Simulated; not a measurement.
# Magnetic state of GdCu2Si2 from several starts

A self-consistent run ends on one state, which hangs on the start. Several orders of GdCu2Si2 are therefore started and their energies compared.

Method: PBE with U = 7.8 eV on Gd f; plane-wave spin-polarised DFT, collinear, default PAW files, self-consistent single point.

## Step 1: Set-up

Symmetry: I4/mmm, No. 139, tetragonal system. The conventional cell has a = 3.922 Å, b = 3.922 Å, c = 9.993 Å, α = 90.00°, β = 90.00°, γ = 90.00°. Gd has 10 Si at 3.07 to 3.68 Å and 8 Cu at 3.18 Å nearest. Nearest to Si lie 4 Cu at 2.29 Å and 5 Si at 2.64 to 3.64 Å and 5 Gd at 3.07 to 3.68 Å. Nearest to Cu lie 4 Si at 2.29 Å and 4 Cu at 2.77 Å and 4 Gd at 3.18 Å. Farther neighbours are not listed.

## Step 2: Start 1: ferro +

The first start has every moment pointing the same way.

Input file input.yaml:

```yaml
crystal:
  lattice:
    - [-1.961, 1.961, 4.9965]
    - [1.961, -1.961, 4.9965]
    - [1.961, 1.961, -4.9965]
  atoms:
    - { symbol: Gd, position: [0.0, 0.0, 0.0], spin: 7.0 }
    - { symbol: Si, position: [0.368, 0.368, 0.0] }
    - { symbol: Si, position: [0.632, 0.632, 0.0] }
    - { symbol: Cu, position: [0.75, 0.25, 0.5] }
    - { symbol: Cu, position: [0.25, 0.75, 0.5] }
magnetization:
  spin_polarized: true
kpoints:
  mp_grid: { grid: [14, 14, 14] }
hamiltonian:
  xc: pbe
  hubbard:
    sites: [{ species: Gd, l: f, u_eff: 7.8 }]
    projectors: ortho-atomic
scf:
  occupations: { method: fermi_dirac, width: 0.1 }
  lower_state_search: "off"
checkpoint:
  write: ground.run
  compress: false
  write_wavefunctions: false
  write_every: 100000
```

Run with:

```console
dft run input.yaml --threads 4 --pin off --max-ram 8192MiB --backend cpu --events-out ev --progress --plain --runs-dir out
```

Numbers of over 12 decimals in the logs are rounded to 6 here.

The program printed:

```text
basis.fft_grid_basis auto: the FFT boxes are laid along the combinations [[1, 0, 1], [0, 1, 1], [0, 0, 1]] of the cell's own vectors, 3.922, 3.922 and 5.715 Å long. The dense box has 27×27×40 points. Along the cell's own vectors, as sized, it would have 40×40×40, 2.19 times as many. Of the 16 symmetry operations that the crystal satisfies within crystal.symmetry.tolerance (time reversal apart; of a slab, those that k [...]
Engine: dft, x86_64-unknown-linux-gnu
Pseudopotentials: kind: paw
Pseudopotential: Gd, paw, valence charge 18, recommended cutoff 420 eV (normal), Gd.paw
Pseudopotential: Si, paw, valence charge 4, recommended cutoff 420 eV (normal), Si.paw
Pseudopotential: Cu, paw, valence charge 19, recommended cutoff 420 eV (normal), Cu.paw
Functional definition: PBE
  parameter kappa = 0.804
  parameter beta = 0.066725
  exchange = pbe_x(kappa = kappa, mu = beta*pi^2/3)
  correlation = pbe_c(beta = beta)
Crystal: 5 atoms, lattice volume = 76.857 Å³
Basis set: ecut = 420 eV, 1517 PW (Γ), FFT grids on a1+a3, a2+a3, a3
Bands: 43, of which v1, the nominal top of the filled ones, is band 32 counted from 1 (31 counted from 0)
Symmetry: 16 space group operations
Space group: I4/mmm (ITA 139), of the structure as read, at distance tolerance 4.3e-5 Å
Magnetic group: BNS 139.531 (UNI 1191), of the structure as read, at distance tolerance 4.3e-5 Å
k-points: 244 of 2744
Non-local potential: Gd, projectors of the file, l = 0: 3, l = 1: 2, l = 2: 2, l = 3: 3
Non-local potential: Si, projectors of the file, l = 0: 2, l = 1: 2, l = 2: 2
Non-local potential: Cu, projectors of the file, l = 0: 3, l = 1: 2, l = 2: 3, l = 3: 1
PAW form: soft (Blöchl's): semilocal exchange-correlation on the pseudo side does not see the compensation charge
PAW one-centre angular grid: Gd, 590 points (default); XC on 64 Gauss nodes
PAW one-centre angular grid: Si, 110 points (default); XC on 64 Gauss nodes
PAW one-centre angular grid: Cu, 590 points (default); XC on 64 Gauss nodes
Initial density: superposition of atomic densities (chi_scale 0.1, normalization cell, long waves kept (reshape's long-wave potential 0.00 eV rms))
Starting moments: Σ|m| = 7 μB on 1 of 5 sites
Initial wavefunctions: pseudopotential atomic-orbital guess
Functional: x = pbe(κ = 0.804, μ = 0.219515), c = pbe(β = 0.066725)
SCF iter   1: F=—  HF=-23871.514351 eV  |F-HF|=—  |Δ(HF+E_count)|=         —  Δρ=3.62e-1 (↑3.62e-1 ↓3.56e-1)  dr2=2.90e2  dr2_m=1.68e1  M=7.511 μB ∫|m|=7.745 μB  β_m=1.00  ethr=3.10e-3  ⟨swp⟩=6.4  Hψ=79911  notcnv=0
preconditioner: auto → Kerker (q_TF=auto, 2.646 Å⁻¹)  [metal: Δε(μ)=0.001 eV  Ē_g=9.322 eV  σ=0.100 eV  W_gap=0.00  n_scr=32 (ndim 8)  ℏωp=28.7 eV  f_vac=0.000  D(μ)=7.43/eV (n_scr^D=102)]
spin=Collinear: Kerker preconditioning applied to the charge; magnetization (m = ρ↑ − ρ↓) channel mixes plain (no charge-response kernel on spin).
SCF iter   2: F=—  HF=-23863.252590 eV  |F-HF|=—  |Δ(HF+E_count)|=    8.26e0  Δρ=1.44e-1 (↑1.34e-1 ↓1.44e-1)  dr2=2.69e1  dr2_m=8.72e-1  M=7.115 μB ∫|m|=7.324 μB  β_m=1.00  ethr=3.10e-3  ⟨swp⟩=4.1  Hψ=76560  notcnv=0  defer=15
SCF iter   3: F=—  HF=-23853.030653 eV  |F-HF|=—  |Δ(HF+E_count)|=    1.02e1  Δρ=3.07e-2 (↑2.66e-2 ↓3.07e-2)  dr2=1.12e0  dr2_m=1.29e-2  M=7.102 μB ∫|m|=7.337 μB  β_m=1.00  ethr=3.10e-3  ⟨swp⟩=3.7  Hψ=56578  notcnv=0  defer=982
SCF iter   4: F=—  HF=-23854.877293 eV  |F-HF|=—  |Δ(HF+E_count)|=    1.85e0  Δρ=2.73e-2 (↑2.72e-2 ↓2.73e-2)  dr2=2.26e0  dr2_m=1.15e-3  M=7.108 μB ∫|m|=7.339 μB  β_m=0.30  ethr=1.76e-3  ⟨swp⟩=3.2  Hψ=49157  notcnv=0  defer=974
Mixer restart at iter 4: flushing history
spin-set hold released at iteration 4 (site moments contracting): the magnetisation degrees of freedom join the quasi-Newton model from the next iteration; the mixer history was flushed
SCF iter   5: F=—  HF=-23855.579380 eV  |F-HF|=—  |Δ(HF+E_count)|=   7.02e-1  Δρ=1.54e-2 (↑1.54e-2 ↓1.52e-2)  dr2=3.25e-1  dr2_m=1.11e-4  M=7.098 μB ∫|m|=7.313 μB  β_m=0.45  ethr=1.76e-3  ⟨swp⟩=2.7  Hψ=38181  notcnv=0  defer=859
SCF iter   6: F=—  HF=-23856.360302 eV  |F-HF|=—  |Δ(HF+E_count)|=   7.81e-1  Δρ=9.98e-3 (↑9.98e-3 ↓9.66e-3)  dr2=3.17e-1  dr2_m=9.07e-4  M=7.101 μB ∫|m|=7.312 μB  β_m=0.58  ethr=5.08e-4  ⟨swp⟩=2.7  Hψ=45972  notcnv=0  defer=884
SCF iter   7: F=—  HF=-23856.584897 eV  |F-HF|=—  |Δ(HF+E_count)|=   2.25e-1  Δρ=6.01e-3 (↑6.01e-3 ↓5.76e-3)  dr2=7.01e-2  dr2_m=6.82e-4  M=7.100 μB ∫|m|=7.298 μB  β_m=0.73  ethr=4.96e-4  ⟨swp⟩=2.8  Hψ=39634  notcnv=0  defer=893
SCF iter   8: F=—  HF=-23856.572494 eV  |F-HF|=—  |Δ(HF+E_count)|=   1.24e-2  Δρ=8.13e-4 (↑7.78e-4 ↓8.13e-4)  dr2=2.44e-3  dr2_m=6.95e-6  M=7.104 μB ∫|m|=7.302 μB  β_m=0.87  ethr=1.10e-4  ⟨swp⟩=1.9  Hψ=28046  notcnv=0  defer=899
SCF iter   9: F=—  HF=-23856.572420 eV  |F-HF|=—  |Δ(HF+E_count)|=   7.47e-5  Δρ=7.48e-4 (↑7.48e-4 ↓7.26e-4)  dr2=1.44e-3  dr2_m=5.95e-7  M=7.106 μB ∫|m|=7.305 μB  β_m=0.93  ethr=3.82e-6  ⟨swp⟩=2.0  Hψ=31879  notcnv=0  defer=899
SCF iter  10: F=—  HF=-23856.572286 eV  |F-HF|=—  |Δ(HF+E_count)|=   1.33e-4  Δρ=3.23e-4 (↑3.23e-4 ↓3.22e-4)  dr2=2.57e-4  dr2_m=3.35e-7  M=7.106 μB ∫|m|=7.305 μB  β_m=0.72  ethr=2.25e-6  ⟨swp⟩=1.1  Hψ=20203  notcnv=0  defer=899
SCF iter  11: F=—  HF=-23856.572220 eV  |F-HF|=—  |Δ(HF+E_count)|=   6.68e-5  Δρ=8.94e-5 (↑8.60e-5 ↓8.94e-5)  dr2=2.12e-5  dr2_m=3.81e-8  M=7.106 μB ∫|m|=7.305 μB  β_m=0.83  ethr=4.02e-7  ⟨swp⟩=2.0  Hψ=26854  notcnv=0  defer=899
SCF iter  12: F=—  HF=-23856.572213 eV  |F-HF|=—  |Δ(HF+E_count)|=   6.89e-6  Δρ=1.71e-5 (↑1.71e-5 ↓1.41e-5)  dr2=7.07e-7  dr2_m=2.47e-8  M=7.106 μB ∫|m|=7.305 μB  β_m=0.71  ethr=3.31e-8  ⟨swp⟩=2.0  Hψ=29674  notcnv=0  defer=901
iter 13 met the thresholds in force, and the SCF goes on: an eigenvalue changes by 0.53 meV, over its tolerance of 0.50 meV (output.eigenvalues, Limitations)
SCF iter  13: F=-23856.572212 eV  HF=-23856.572212 eV  |F-HF|=6.22e-9  |Δ(HF+E_count)|=   2.57e-7  Δρ=5.74e-6 (↑5.74e-6 ↓5.23e-6)  dr2=6.16e-8  dr2_m=1.27e-9  M=7.106 μB ∫|m|=7.305 μB  β_m=0.85  ethr=1.56e-10  ⟨swp⟩=8.2  Hψ=87312  notcnv=0
SCF iter  14: F=-23856.572212 eV  HF=-23856.572212 eV  |F-HF|=1.79e-9  |Δ(HF+E_count)|=   9.36e-9  Δρ=1.16e-6 (↑1.16e-6 ↓8.68e-7)  dr2=2.40e-9  dr2_m=1.27e-10  M=7.106 μB ∫|m|=7.305 μB  ethr=9.62e-11  ⟨swp⟩=1.0  Hψ=54664  notcnv=0
SCF 1 converged in 14 iterations: F = -23856.572212 eV  dr2 = 2.40e-9
  greatest PAW one-centre occupation: 1.000 electrons in one spin orbital (limit 2), on the Cu atom at site 4 (counted from 0), in its partial waves of l = 0
SCF converged after 14 iterations
an eigenvalue changed by more than its tolerance at an iteration that met the thresholds in force, so the SCF went on 1 time: the last check found none over its tolerance
Magnetization: 7.1058 μB (35.5529 up, 28.4471 down)
Absolute magnetization: 7.3090 μB (∫|ρ↑−ρ↓|, with the PAW one-centre terms)
Spin contamination: 0.0422 ħ² per cell (⟨S²⟩ above its minimum at these occupations)
Per-site moments (μB) at R_I (Å): [(7.082418, 1.266785), (-0.019950, 0.943893), (-0.019950, 0.943893), (-0.011683, 0.943893), (-0.011683, 0.943893)]
Free energy (F): -23856.572212 eV
Harris-Foulkes:  -23856.572212 eV  (|F-HF|=1.79e-9)
Internal energy: -23856.533886 eV  (E = F + TS)
E sigma→0 (E₀):  -23856.553049 eV
Entropy (-TS):   -0.038327 eV (-7.665 meV/atom)
Fermi energy:    14.661386 eV
--- Per-component energies (eV) ---
  E_band       = -792.741726
  E_kinetic    = 1094.082200
  E_local      = -12501.348015  (includes V_loc(G=0)·N_el)
  E_nonlocal   = 1103.475931
  E_hartree    = 5558.884746
  E_xc         = -530.908238
  E_vxc        = -588.470664  (∫ρ·V_xc dr)
  E_hubbard    = 0.103332  (on-site DFT+U / exact-exchange correction)
  E_vhub       = -27.142755  (the Hubbard potential's part of the band-sum identity)
  E_paw        = -10788.114368  (= ΣΔE_a)
  E_vpaw       = -991.107972  (= ΣTr[D̂ρ^β])
  E_aug_tail   = 0.000570  (compensation charges beyond the density's cutoff)
  E_ewald      = -7792.710044
  E_smearing   = -0.038327  (= −TS)
  E_closure    = -0.000000  (closes the sum)
  Σ components = -23856.572212   (vs F -23856.572212, Δ=0.00e0)
Occupation matrices written to <dir>
```

The job ended after 39 s (4 threads of Intel Xeon Platinum 8259CL at 2.50GHz (Skylake/Cascade Lake), shared host; peak memory 1.5 GiB).

In the SCF lines HF is the Harris–Foulkes energy and dr2 the Hartree energy of the density residual, in eV; the loop may stop once dr2 is under the threshold and the program's other checks hold. Hψ counts applications of the Hamiltonian.

Site moment by atom:

```tsv
atom	site moment (μB)
Gd1	7.08
Si2	-0.02
Si3	-0.02
Cu4	-0.01
Cu5	-0.01
```

The run ends ferromagnetic, with moments up to 7.08 μB.

## Step 3: Order 2, typed as antiferro q=(0,0,1/2) +−

Wavevectors q are in fractions of the reciprocal vectors of the first cell as typed.

Opposed moments come next; the k mesh has the same density, so that energies compare.

This order needs a doubled cell of 10 atoms.

input.yaml, the sections that differ from step 2:

```yaml
crystal:
  lattice:
    - [-1.961, 1.961, 4.9965]
    - [1.961, -1.961, 4.9965]
    - [3.922, 3.922, -9.993]
  atoms:
    - { symbol: Gd, position: [0.0, 0.0, 0.0], spin: 7.0 }
    - { symbol: Gd, position: [0.0, 0.0, 0.5], spin: -7.0 }
    - { symbol: Si, position: [0.368, 0.368, 0.0] }
    - { symbol: Si, position: [0.368, 0.368, 0.5] }
    - { symbol: Si, position: [0.632, 0.632, 0.0] }
    - { symbol: Si, position: [0.632, 0.632, 0.5] }
    - { symbol: Cu, position: [0.75, 0.25, 0.25] }
    - { symbol: Cu, position: [0.75, 0.25, 0.75] }
    - { symbol: Cu, position: [0.25, 0.75, 0.25] }
    - { symbol: Cu, position: [0.25, 0.75, 0.75] }
kpoints:
  mp_grid: { grid: [14, 14, 7] }
# magnetization, hamiltonian, scf, checkpoint: as in step 2
```

The program printed:

```text
[...]
Crystal: 10 atoms, lattice volume = 153.713 Å³
Basis set: ecut = 420 eV, 3011 PW (Γ), FFT grids on a1+a2+a3, a2, −a1+a2
Bands: 86, of which v1, the nominal top of the filled ones, is band 64 counted from 1 (63 counted from 0)
Symmetry: 8 space group operations
[...]
k-points: 228 of 1372
[...]
Starting moments: Σ|m| = 14 μB on 2 of 10 sites
Starting magnetic order: antiferromagnet; a translation exchanges its spin sublattices: spin-degenerate at every k-point
[...]
SCF iter   1: F=—  HF=-47743.296927 eV  |F-HF|=—  |Δ(HF+E_count)|=         —  Δρ=3.59e-1 (↑3.59e-1 ↓3.59e-1)  dr2=5.84e2  dr2_m=3.29e1  M=0.000 μB ∫|m|=15.453 μB  β_m=1.00  ethr=3.10e-3  ⟨swp⟩=6.4  Hψ=75679  notcnv=0
[...]
SCF iter  16: F=-47713.147046 eV  HF=-47713.147046 eV  |F-HF|=2.39e-9  |Δ(HF+E_count)|=   2.49e-7  Δρ=1.00e-6 (↑1.00e-6 ↓1.00e-6)  dr2=4.65e-9  dr2_m=3.53e-11  M=0.000 μB ∫|m|=14.543 μB  ethr=2.40e-11  ⟨swp⟩=2.0  Hψ=61960  notcnv=0
SCF 1 converged in 16 iterations: F = -47713.147046 eV  dr2 = 4.65e-9
[...]
SCF converged after 16 iterations
[...]
Magnetization: 0.0000 μB (64.0000 up, 64.0000 down)
Absolute magnetization: 14.5574 μB (∫|ρ↑−ρ↓|, with the PAW one-centre terms)
[...]
Per-site moments (μB) at R_I (Å): [(7.087664, 1.266785), (-7.087664, 1.266785), (0.00286674, 0.943893), (-0.00286674, 0.943893), (0.00286674, 0.943893), (-0.00286674, 0.943893), (-5.685962378519804e-16, 0.943893), (5.490879789560641e-16, 0.943893), (4.795959524297548e-16, 0.943893), (-4.891219050880172e-16, 0.943893)]
Free energy (F): -47713.147046 eV
[...]
Internal energy: -47713.070266 eV  (E = F + TS)
E sigma→0 (E₀):  -47713.108656 eV
Entropy (-TS):   -0.076780 eV (-7.678 meV/atom)
Fermi energy:    14.661603 eV
[...]
Occupation matrices written to <dir>
```

Run time: 1.8 min. Hardware: 4 threads; peak memory 4.1 GiB.

Site moment by atom:

```tsv
atom	site moment (μB)
Gd1	7.09
Gd2	-7.09
Si3	0.00
Si4	0.00
Si5	0.00
Si6	0.00
Cu7	0.00
Cu8	0.00
Cu9	0.00
Cu10	0.00
```

The run ends antiferromagnetic, with moments up to 7.09 μB, 0.262 meV an atom below the first run in free energy.

## Step 4: Order 3, typed as antiferro q=(0,1/2,0) +−

The density is converged from the given moments; the state reached depends on that start.

The cell is doubled to 10 atoms to hold this order.

This run holds the same structure in another cell (b 5.715 → 11.429 Å, c 11.429 → 5.715 Å).

input.yaml, the sections that differ from step 3:

```yaml
crystal:
  lattice:
    - [-1.961, 1.961, 4.9965]
    - [3.922, -3.922, 9.993]
    - [1.961, 1.961, -4.9965]
  atoms:
    - { symbol: Gd, position: [0.0, 0.0, 0.0], spin: 7.0 }
    - { symbol: Gd, position: [0.0, 0.5, 0.0], spin: -7.0 }
    - { symbol: Si, position: [0.368, 0.184, 0.0] }
    - { symbol: Si, position: [0.368, 0.684, 0.0] }
    - { symbol: Si, position: [0.632, 0.316, 0.0] }
    - { symbol: Si, position: [0.632, 0.816, 0.0] }
    - { symbol: Cu, position: [0.75, 0.125, 0.5] }
    - { symbol: Cu, position: [0.75, 0.625, 0.5] }
    - { symbol: Cu, position: [0.25, 0.375, 0.5] }
    - { symbol: Cu, position: [0.25, 0.875, 0.5] }
kpoints:
  mp_grid: { grid: [14, 7, 14] }
# magnetization, hamiltonian, scf, checkpoint: as in step 3
```

The program printed:

```text
[...]
Crystal: 10 atoms, lattice volume = 153.713 Å³
Basis set: ecut = 420 eV, 3023 PW (Γ), FFT grids on a1+a3, a2+2a3, a3
Bands: 86, of which v1, the nominal top of the filled ones, is band 64 counted from 1 (63 counted from 0)
Symmetry: 4 space group operations
[...]
k-points: 372 of 1372
[...]
Starting moments: Σ|m| = 14 μB on 2 of 10 sites
[...]
Free energy (F): -47713.148250 eV
[...]
Internal energy: -47713.072049 eV  (E = F + TS)
E sigma→0 (E₀):  -47713.110149 eV
Entropy (-TS):   -0.076201 eV (-7.620 meV/atom)
Fermi energy:    14.661291 eV
[...]
Occupation matrices written to <dir>
[key lines of the parts left out:]
SCF converged after 15 iterations
Magnetization: 0.0000 μB (64.0000 up, 64.0000 down)
```

Run time: 2.4 min. Hardware: 4 threads; peak memory 6.4 GiB.

Site moment by atom:

```tsv
atom	site moment (μB)
Gd1	7.09
Gd2	-7.09
Si3	0.00
Si4	0.00
Si5	0.00
Si6	0.00
Cu7	0.00
Cu8	0.00
Cu9	0.00
Cu10	0.00
```

The run ends antiferromagnetic, with moments up to 7.09 μB, 0.382 meV an atom below the first run in free energy.

## Step 5: Run 4 (antiferro q=(1/2,1/2,1/2) +−)

A self-consistent run from these starting moments shows which magnetic state they lead to.

The cell is doubled to 10 atoms to hold this order.

This run holds the same structure in another cell (a 5.715 → 11.429 Å, b 11.429 → 9.993 Å, c 5.715 → 3.922 Å, α 139.9 → 90.0°, β 139.9 → 69.9°, γ 58.1 → 29.0°).

input.yaml, the sections that differ from step 4:

```yaml
crystal:
  lattice:
    - [-3.922, 3.922, 9.993]
    - [0.0, 0.0, 9.993]
    - [0.0, 3.922, 0.0]
  atoms:
    - { symbol: Gd, position: [0.0, 0.0, 0.0], spin: 7.0 }
    - { symbol: Gd, position: [0.5, 0.0, 0.0], spin: -7.0 }
    - { symbol: Si, position: [0.0, 0.368, 0.0] }
    - { symbol: Si, position: [0.5, 0.368, 0.0] }
    - { symbol: Si, position: [0.0, 0.632, 0.0] }
    - { symbol: Si, position: [0.5, 0.632, 0.0] }
    - { symbol: Cu, position: [0.0, 0.25, 0.5] }
    - { symbol: Cu, position: [0.5, 0.25, 0.5] }
    - { symbol: Cu, position: [0.5, 0.75, 0.5] }
    - { symbol: Cu, position: [0.0, 0.75, 0.5] }
kpoints:
  mp_grid: { grid: [7, 14, 14] }
# magnetization, hamiltonian, scf, checkpoint: as in step 4
```

The program printed:

```text
[...]
Crystal: 10 atoms, lattice volume = 153.713 Å³
Basis set: ecut = 420 eV, 3009 PW (Γ)
Bands: 86, of which v1, the nominal top of the filled ones, is band 64 counted from 1 (63 counted from 0)
Symmetry: 16 space group operations
[...]
k-points: 144 of 1372
[...]
Starting moments: Σ|m| = 14 μB on 2 of 10 sites
[...]
Free energy (F): -47713.145071 eV
[...]
Internal energy: -47713.068088 eV  (E = F + TS)
E sigma→0 (E₀):  -47713.106580 eV
Entropy (-TS):   -0.076984 eV (-7.698 meV/atom)
Fermi energy:    14.664514 eV
[...]
Occupation matrices written to <dir>
[key lines of the parts left out:]
SCF converged after 16 iterations
Magnetization: 0.0000 μB (64.0000 up, 64.0000 down)
```

Elapsed: 70 s, on 4 threads; peak memory 2.9 GiB; 4.6 min of CPU time.

The run ends antiferromagnetic, with moments up to 7.08 μB, 0.0646 meV an atom below the first run in free energy.

## Step 6: The states side by side

Lowest of the starts tried; no proof of the ground state. Ranking, by row:

```tsv
typed order	final state	order kept	energy over the lowest (meV an atom)	energy (meV a magnetic atom)	largest moment (μB)	net moment (μB a cell)	atoms
antiferro q=(0,1/2,0) +-	antiferromagnetic	yes	0	0	7.09	0	10
antiferro q=(0,0,1/2) +-	antiferromagnetic	yes	0.12	0.602	7.088	0	10
antiferro q=(1/2,1/2,1/2) +-	antiferromagnetic	yes	0.318	1.589	7.085	0	10
ferro +	ferromagnetic	yes	0.382	1.912	7.082	7.106	5
```

## Step 7: Outcome

* lowest state found: antiferromagnetic (typed antiferro q=(0,1/2,0) +−)
* largest site moment in that state: 7.09 μB
* net moment a cell in that state: 0 μB
* next state: antiferromagnetic, 0.602 meV a magnetic atom higher

**Reading.** Of the runs that finished, the antiferromagnetic state from the start «antiferro q=(0,1/2,0) +−» lies lowest, with moments up to 7.09 μB, 0.60 meV a magnetic atom below the next, another antiferromagnetic state. The two lowest states lie so close that the mesh, the functional or spin–orbit coupling could swap them. The moments on Gd change by no more than 1 % between the orders, so they keep their size. These are free energies at a smearing of 0.1 eV.

**Limits.** Only free energies at a smearing of 0.1 eV are compared; with states at the Fermi level the differences shift at zero width. Only the starts of this study were tried, which is no proof of the ground state: further patterns and wavevectors are not in the ranking. The cell is a database entry; whether it is the phase that this substance takes at low temperature was not checked, so the results belong to this structure alone. The program's own search for lower states was off in the run that this rests on. The 4f shell is half filled, so it carries no orbital moment to first order.

[Logs and program files are shortened in this print: banners, set-up blocks, solver, clock and traceback lines can be left out without a mark of their own.]

[Logs are printed without paths, hosts, clocks, repeated set-up lines and the standing remarks that a program may print on its own settings, such as how far it seeks lower states.]

[Hosts, paths, dates, database ids (printed as entryN), source tags and the programs' standing remarks are cut or masked in the printed files.]

[Where a cell is said to come from a database of computed structures, the database is the Materials Project.]
